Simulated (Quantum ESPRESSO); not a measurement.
# AlP (F-43m): zone-centre phonons, part 2 of 2

Which modes does AlP (F-43m) have at the zone centre?

Quantum ESPRESSO 7.5; DFT LDA, scalar-relativistic, plane waves, PseudoDojo norm-conserving pseudopotentials.

So far. Step 2 (A first look): A gap of 1.4 eV opens on this mesh, so the crystal is taken as an insulator; the start stands at -1.1 GPa. Step 4 (Ground state): The cell stands at -0.002 GPa, close enough for phonons. The relaxed cell has a = 5.427 Å (conventional setting).

The database entry behind the starting cell differs from later determinations by our own check (0.1 to 0.3 % short, probably kX units), so it need not match the best structure at ambient conditions.

## (5) Linear response at Γ

At q = 0 one unit cell holds all displacements; symmetry groups them into irreducible representations that are solved one by one. The response to a field gives ε∞ and the Born charges, which polar modes need.

Input file ph.in:

```
phonons
&INPUTPH
  prefix = 'x'
  outdir = './tmp'
  fildyn = 'g.dyn'
  tr2_ph = 1.0d-18
  epsil  = .true.
/
0.000000000000 0.000000000000 0.000000000000
```

On the command line:

```
OMP_NUM_THREADS=1 mpirun -n 4 ph.x -nk 4 -in ph.in > ph.out
```

Output:

```text
[banners, grids, parts of the stress and lines that vanish by symmetry left out]
[banner, memory and clock lines left out]
Program PHONON v.7.5

     ./tmp/x.save/

     IMPORTANT: XC functional enforced from input :
     Exchange-correlation= PW
                           (   1   4   0   0   0   0   0)
     Any further DFT definition will be discarded
     Please, verify this is what you really want

     G-vector sticks info

     Reading collected, re-writing distributed wavefunctions in ./tmp/

     Number and degeneracy of irreps per q-point
       N         xq(1)         xq(2)         xq(3)   N irreps
       1   0.000000000   0.000000000   0.000000000       2
        3   3

     Calculation of q =    0.0000000   0.0000000   0.0000000

     phonons

     bravais-lattice index     =            0
     lattice parameter (alat)  =       7.2512  a.u.
     unit-cell volume          =     269.5934 (a.u.)^3
     number of atoms/cell      =            2
     number of atomic types    =            2
     kinetic-energy cut-off    =      48.0000  Ry
     charge density cut-off    =     192.0000  Ry
     convergence threshold     =      1.0E-18
     beta                      =       0.7000
     number of iterations used =            4
     Exchange-correlation= PW
                           (   1   4   0   0   0   0   0)

     celldm(1)=    7.25117  celldm(2)=    0.00000  celldm(3)=    0.00000
     celldm(4)=    0.00000  celldm(5)=    0.00000  celldm(6)=    0.00000

     crystal axes: (cart. coord. in units of alat)
               a(1) = (  0.0000  0.7071  0.7071 )
               a(2) = (  0.7071  0.0000  0.7071 )
               a(3) = (  0.7071  0.7071  0.0000 )

     reciprocal axes: (cart. coord. in units 2 pi/alat)
               b(1) = ( -0.7071  0.7071  0.7071 )
               b(2) = (  0.7071 -0.7071  0.7071 )
               b(3) = (  0.7071  0.7071 -0.7071 )

     Atoms inside the unit cell:

     Cartesian axes

     site n.  atom      mass           positions (alat units)
        1  Al     26.9815   tau(    1) = (    0.00000    0.00000    0.00000  )
        2  P      30.9738   tau(    2) = (    0.35355    0.35355    0.35355  )

     Computing dynamical matrix for
                    q = (   0.0000000   0.0000000   0.0000000 )

     25 Sym.Ops. (with q -> -q+G )

     G cutoff =  255.7159  (  12039 G-vectors)     FFT grid: ( 32, 32, 32)
     number of k points=    29
                       cart. coord. in units 2pi/alat
        k(    1) = (   0.0000000   0.0000000   0.0000000), wk =   0.0039062
        k(    2) = (   0.0883883   0.0883883  -0.0883883), wk =   0.0312500
        k(    3) = (   0.1767767   0.1767767  -0.1767767), wk =   0.0312500
        [... further k-points left out ...]

     PseudoPot. # 1 for Al read from file:
     ./pseudo/Al.upf
     Pseudo is Norm-conserving + core correction, Zval =  3.0
     Using radial grid of 1854 points,  6 beta functions with:
                l(1) =   0
                l(2) =   0
                l(3) =   1
                l(4) =   1
                l(5) =   2
                l(6) =   2

     PseudoPot. # 2 for P  read from file:
     ./pseudo/P.upf
     Pseudo is Norm-conserving + core correction, Zval =  5.0
     Using radial grid of 1298 points,  6 beta functions with:
                l(1) =   0
                l(2) =   0
                l(3) =   1
                l(4) =   1
                l(5) =   2
                l(6) =   2

     Mode symmetry, T_d (-43m)  point group:

     Electric field:
     Dielectric constant
     Born effective charges as d Force / d E

     Atomic displacements:
     There are    2 irreducible representations

     Representation     1      3 modes -  To be done

     Representation     2      3 modes -  To be done

     Alpha used in Ewald sum =   2.0000

     Electric Fields Calculation

      iter #   1   av.it.:   6.9
      thresh= 1.000E-02 alpha_mix =  0.700 |ddv_scf|^2 =  6.176E-07

      iter #   2   av.it.:  11.3
      thresh= 7.859E-05 alpha_mix =  0.700 |ddv_scf|^2 =  5.531E-08

      iter #   3   av.it.:  11.1
      thresh= 2.352E-05 alpha_mix =  0.700 |ddv_scf|^2 =  2.769E-10

      iter #   4   av.it.:  11.5
      thresh= 1.664E-06 alpha_mix =  0.700 |ddv_scf|^2 =  1.763E-12

      iter #   5   av.it.:  10.6
      thresh= 1.328E-07 alpha_mix =  0.700 |ddv_scf|^2 =  2.760E-14

      iter #   6   av.it.:  11.0
      thresh= 1.661E-08 alpha_mix =  0.700 |ddv_scf|^2 =  8.443E-17

      iter #   7   av.it.:  11.4
      thresh= 9.188E-10 alpha_mix =  0.700 |ddv_scf|^2 =  6.526E-19

     End of electric fields calculation

          Dielectric constant in cartesian axis

          (       8.560347821       0.000000000       0.000000000 )
          (      -0.000000000       8.560347821       0.000000000 )
          (       0.000000000       0.000000000       8.560347821 )

          Effective charges (d Force / dE) in cartesian axis without acoustic sum rule applied (asr)

           atom    1  Al    Mean Z*:        2.19399
      Ex  (        2.19399        0.00000       -0.00000 )
      Ey  (        0.00000        2.19399       -0.00000 )
      Ez  (       -0.00000       -0.00000        2.19399 )
           atom    2  P     Mean Z*:       -2.24544
      Ex  (       -2.24544       -0.00000       -0.00000 )
      Ey  (       -0.00000       -2.24544        0.00000 )
      Ez  (       -0.00000        0.00000       -2.24544 )

          Effective charges Sum: Mean:       -0.05145
             -0.05145       -0.00000       -0.00000
             -0.00000       -0.05145        0.00000
             -0.00000        0.00000       -0.05145

          Effective charges (d Force / dE) in cartesian axis with asr applied:
           atom    1  Al    Mean Z*:        2.21971
      E*x (        2.21971        0.00000        0.00000 )
      E*y (        0.00000        2.21971       -0.00000 )
      E*z (        0.00000       -0.00000        2.21971 )
           atom    2  P     Mean Z*:       -2.21971
      E*x (       -2.21971       -0.00000       -0.00000 )
      E*y (       -0.00000       -2.21971        0.00000 )
      E*z (       -0.00000        0.00000       -2.21971 )

     Representation #   1 modes #   1   2   3

     Self-consistent Calculation

      iter #   1   av.it.:   6.3
      thresh= 1.000E-02 alpha_mix =  0.700 |ddv_scf|^2 =  1.452E-07

      iter #   2   av.it.:  11.6
      thresh= 3.810E-05 alpha_mix =  0.700 |ddv_scf|^2 =  1.238E-08

      iter #   3   av.it.:  11.4
      thresh= 1.113E-05 alpha_mix =  0.700 |ddv_scf|^2 =  1.177E-10

      iter #   4   av.it.:  11.4
      thresh= 1.085E-06 alpha_mix =  0.700 |ddv_scf|^2 =  4.110E-13

      iter #   5   av.it.:  11.1
      thresh= 6.411E-08 alpha_mix =  0.700 |ddv_scf|^2 =  1.438E-14

      iter #   6   av.it.:  11.5
      thresh= 1.199E-08 alpha_mix =  0.700 |ddv_scf|^2 =  3.939E-17

      iter #   7   av.it.:  11.5
      thresh= 6.276E-10 alpha_mix =  0.700 |ddv_scf|^2 =  1.107E-18

      iter #   8   av.it.:  11.4
      thresh= 1.052E-10 alpha_mix =  0.700 |ddv_scf|^2 =  1.106E-20

     End of self-consistent calculation

     Convergence has been achieved

     Representation #   2 modes #   4   5   6

     Self-consistent Calculation

      iter #   1   av.it.:   5.1
      thresh= 1.000E-02 alpha_mix =  0.700 |ddv_scf|^2 =  4.589E-09

      iter #   2   av.it.:  11.4
      thresh= 6.774E-06 alpha_mix =  0.700 |ddv_scf|^2 =  2.559E-10

      iter #   3   av.it.:  11.6
      thresh= 1.600E-06 alpha_mix =  0.700 |ddv_scf|^2 =  1.871E-11

      iter #   4   av.it.:  11.5
      thresh= 4.325E-07 alpha_mix =  0.700 |ddv_scf|^2 =  4.419E-13

      iter #   5   av.it.:  11.5
      thresh= 6.647E-08 alpha_mix =  0.700 |ddv_scf|^2 =  4.734E-15

      iter #   6   av.it.:  11.8
      thresh= 6.880E-09 alpha_mix =  0.700 |ddv_scf|^2 =  3.005E-17

      iter #   7   av.it.:  11.4
      thresh= 5.482E-10 alpha_mix =  0.700 |ddv_scf|^2 =  1.041E-18

      iter #   8   av.it.:  11.1
      thresh= 1.020E-10 alpha_mix =  0.700 |ddv_scf|^2 =  1.516E-20

     End of self-consistent calculation

     Convergence has been achieved

     Number of q in the star =    1
     List of q in the star:
          1   0.000000000   0.000000000   0.000000000

          Dielectric constant in cartesian axis

          (       8.560347821       0.000000000       0.000000000 )
          (      -0.000000000       8.560347821       0.000000000 )
          (       0.000000000       0.000000000       8.560347821 )

          Effective charges (d Force / dE) in cartesian axis without acoustic sum rule applied (asr)

           atom    1  Al    Mean Z*:        2.19399
      Ex  (        2.19399        0.00000       -0.00000 )
      Ey  (        0.00000        2.19399       -0.00000 )
      Ez  (       -0.00000       -0.00000        2.19399 )
           atom    2  P     Mean Z*:       -2.24544
      Ex  (       -2.24544       -0.00000       -0.00000 )
      Ey  (       -0.00000       -2.24544        0.00000 )
      Ez  (       -0.00000        0.00000       -2.24544 )

          Effective charges Sum: Mean:       -0.05145
             -0.05145       -0.00000       -0.00000
             -0.00000       -0.05145        0.00000
             -0.00000        0.00000       -0.05145

          Effective charges (d Force / dE) in cartesian axis with asr applied:
           atom    1  Al    Mean Z*:        2.21971
      E*x (        2.21971        0.00000        0.00000 )
      E*y (        0.00000        2.21971       -0.00000 )
      E*z (        0.00000       -0.00000        2.21971 )
           atom    2  P     Mean Z*:       -2.21971
      E*x (       -2.21971       -0.00000       -0.00000 )
      E*y (       -0.00000       -2.21971        0.00000 )
      E*z (       -0.00000        0.00000       -2.21971 )

     Diagonalizing the dynamical matrix

     q = (    0.000000000   0.000000000   0.000000000 )

 **************************************************************************
     freq (    1) =       0.018165 [THz] =       0.605921 [cm-1]
     freq (    2) =       0.018165 [THz] =       0.605921 [cm-1]
     freq (    3) =       0.018165 [THz] =       0.605921 [cm-1]
     freq (    4) =      13.221462 [THz] =     441.020507 [cm-1]
     freq (    5) =      13.221462 [THz] =     441.020507 [cm-1]
     freq (    6) =      13.221462 [THz] =     441.020507 [cm-1]
 **************************************************************************

     Mode symmetry, T_d (-43m)  point group:

     freq (   1-   3) =          0.6  [cm-1]   --> T_2  G_15 P_4   I+R
     freq (   4-   6) =        441.0  [cm-1]   --> T_2  G_15 P_4   I+R
```

The job ended after 66 s (4 MPI ranks of Intel Xeon at 2.50GHz (Skylake/Cascade Lake), shared host; 2.7 min of CPU time).

Read from the output:

* miss of the charge sum rule: 0.05145 e
* largest acoustic frequency at the zone centre before the sum rule: 0.61 cm⁻¹
* highest optical zone-centre mode (no LO-TO term): 441.0 cm⁻¹
* lowest optical zone-centre mode: 441.0 cm⁻¹
* mean high-frequency dielectric constant: 8.560
* largest Born charge in size (third of the trace): 2.245 e

Born charge (rows field, columns displacement), before the sum rule (e), principal values of the symmetric part by kind of site:

| atom | atoms with these values | low | middle | high | mean |
| --- | --- | --- | --- | --- | --- |
| Al1 | 1 | 2.19 | 2.19 | 2.19 | 2.19 |
| P2 | 1 | -2.25 | -2.25 | -2.25 | -2.25 |

In full for Al1:

```
2.19 0.00 0.00
0.00 2.19 0.00
0.00 0.00 2.19
```

High-frequency dielectric tensor:

```
8.56 0.00 0.00
0.00 8.56 0.00
0.00 0.00 8.56
```

The acoustic modes at Γ come out as far as 0.6 cm⁻¹ from zero, where they should vanish, a small numerical error; the Born charges miss their sum rule by 0.051 e, too much: mesh or cutoff is short for the field response.

## (6) Zone-centre analysis

A rigid shift of the crystal must cost nothing, but grids and finite bases break this; the acoustic sum rule is imposed before the matrix is diagonalised again. With Born charges the intensities follow, and the static dielectric tensor.

Input file dynmat.in:

```
&INPUT
  fildyn = 'g.dyn'
  asr    = 'simple'
  fileig = 'dynmat.eig'
  lperm  = .true.
/
```

On the command line:

```
dynmat.x -in dynmat.in > dynmat.out
```

Output:

```text
[banner, memory and clock lines left out]
Program DYNMAT v.7.5

     Reading Dynamical Matrix from file g.dyn
     ...Force constants read
     ...epsilon and Z* read
     A direction for q was not specified:TO-LO splitting will be absent

     Polarizability (A^3 units)
     multiply by 0.284082 for Clausius-Mossotti correction
        24.035024   -0.000000    0.000000
         0.000000   24.035024    0.000000
         0.000000    0.000000   24.035024

     IR activities are in (D/A)^2/amu units

# mode   [cm-1]    [THz]      IR
    1      0.00    0.0000    0.0000
    2      0.00    0.0000    0.0000
    3      0.00    0.0000    0.0000
    4    441.02   13.2215    7.8831
    5    441.02   13.2215    7.8831
    6    441.02   13.2215    7.8831

Electronic dielectric permittivity tensor (relative, adimensional)
         8.560348   -0.000000    0.000000
         0.000000    8.560348    0.000000
         0.000000    0.000000    8.560348

 ... with zone-center polar mode contributions
        10.724156    0.000000    0.000000
         0.000000   10.724156    0.000000
         0.000000    0.000000   10.724156
```

The job ended after 1.3 s (1 thread).

Read from the output:

```yaml
mean_static_dielectric_constant: 10.72
```

Unit eigenvectors of the mass-weighted matrix after the sum rule; no LO-TO term. The modes at Γ (shares of kinetic energy by element, %):

| mode | frequency (cm⁻¹) | symmetry | Al % | P % |
| --- | --- | --- | --- | --- |
| 1 | 0.0 | acoustic | 47 | 53 |
| 2 | 0.0 | acoustic | 47 | 53 |
| 3 | 0.0 | acoustic | 47 | 53 |
| 4 | 441.0 | T2 | 53 | 47 |
| 5 | 441.0 | T2 | 53 | 47 |
| 6 | 441.0 | T2 | 53 | 47 |

Displacements in mode 6 (441.0 cm⁻¹), the largest set to 1:
```
Al1  0.00  1.00  0.00
P2   0.00 -0.87  0.00
```

Degenerate modes summed, no LO-TO term. Infrared lines, with heights relative to the strongest:

| position (cm⁻¹) | lines merged | label | IR intensity, relative |
| --- | --- | --- | --- |
| 441 | 3 | T2 | 100 |

Static dielectric tensor (ions relaxed, fixed cell):

```
10.72  0.00  0.00
 0.00 10.72  0.00
 0.00  0.00 10.72
```

The rule moves no optical mode by more than 0.1 cm⁻¹.

## (7) The LO-TO splitting (1 0 0)

A longitudinal polar mode sets up a macroscopic field that stiffens it; the term hangs on the direction from which q goes to zero.

Input file dynmat.in:

```
&INPUT
  fildyn = 'g.dyn'
  asr    = 'simple'
  fileig = 'dynmat.eig'
  q(1)   = 1.0
  q(2)   = 0.0
  q(3)   = 0.0
/
```

On the command line:

```
dynmat.x -in dynmat.in > dynmat.out
```

Output:

```text
[banner, memory and clock lines left out]
Program DYNMAT v.7.5

     Reading Dynamical Matrix from file g.dyn
     ...Force constants read
     ...epsilon and Z* read

     Polarizability (A^3 units)
     multiply by 0.284082 for Clausius-Mossotti correction
        24.035024   -0.000000    0.000000
         0.000000   24.035024    0.000000
         0.000000    0.000000   24.035024

     IR activities are in (D/A)^2/amu units

# mode   [cm-1]    [THz]      IR
    1      0.00    0.0000    0.0000
    2      0.00    0.0000    0.0000
    3      0.00    0.0000    0.0000
    4    441.02   13.2215    7.8831
    5    441.02   13.2215    7.8831
    6    493.62   14.7984    7.8831
```

It took 1.3 s on 1 thread.

Read from the output:

| Item | Value |
| --- | --- |
| highest mode moved by the LO-TO term | 493.6 cm⁻¹ |

Zone-centre frequencies as printed; negative means imaginary. Modes:

| mode | frequency (cm⁻¹) |
| --- | --- |
| 1 | 0 |
| 2 | 0 |
| 3 | 0 |
| 4 | 441 |
| 5 | 441 |
| 6 | 493.6 |

The field moves one mode, from 441 to 494 cm⁻¹; the others stay.

## (8) Outcome

```
space group after relaxation                                                            : F-43m
volume per atom                                                                         : 20.0 Å³
gap on the k-mesh                                                                       : 1.42 eV
highest optical zone-centre mode (no LO-TO term)                                        : 441.0 cm⁻¹
highest mode moved by the LO-TO term (probably not converged in the k mesh)             : 493.6 cm⁻¹
mean high-frequency dielectric constant (probably not converged in the k mesh)          : 8.56
largest Born charge in size (third of the trace) (probably not converged in the k mesh) : 2.25 e
mean static dielectric constant (probably not converged in the k mesh)                  : 10.7
imaginary optical modes at the zone centre (no q mesh in this session)                  : none
```

**Reading.** At the LDA level the optical modes of AlP (F-43m) at the zone centre (no LO-TO term) lie at 441 cm⁻¹. Along the directions run, the highest mode that the macroscopic field moves lies at 494 cm⁻¹. Lattice motion raises the mean dielectric constant from 8.560 to 10.72. The Born charges miss their sum rule by 0.051 e, a sign that the k mesh or the cutoff is short for the field response. ε∞, the Born charges and what follows from them are probably not converged in the k mesh. The Lyddane-Sachs-Teller relation holds: (ωLO/ωTO)² is 1.25 and ε₀/ε∞ is 1.25. Left out of this account: PBE with PseudoDojo NC, since it is gradient-corrected and no frozen-mode check or second program bears its response out; PBEsol with PseudoDojo NC, since it is gradient-corrected and no frozen-mode check or second program bears its response out. What is said of the levels holds for those shown. These are harmonic frequencies at zero temperature: anharmonic shifts and linewidths and thermal expansion are left out.

[Host names and launcher messages were left out of these logs when they were recorded.]

[Logs are printed without paths, hosts, clocks, repeated set-up lines and the standing remarks that a program may print on its own settings, such as how far it seeks lower states.]

[Hosts, paths, dates, database ids (printed as entryN), source tags and the programs' standing remarks are cut or masked in the printed files.]
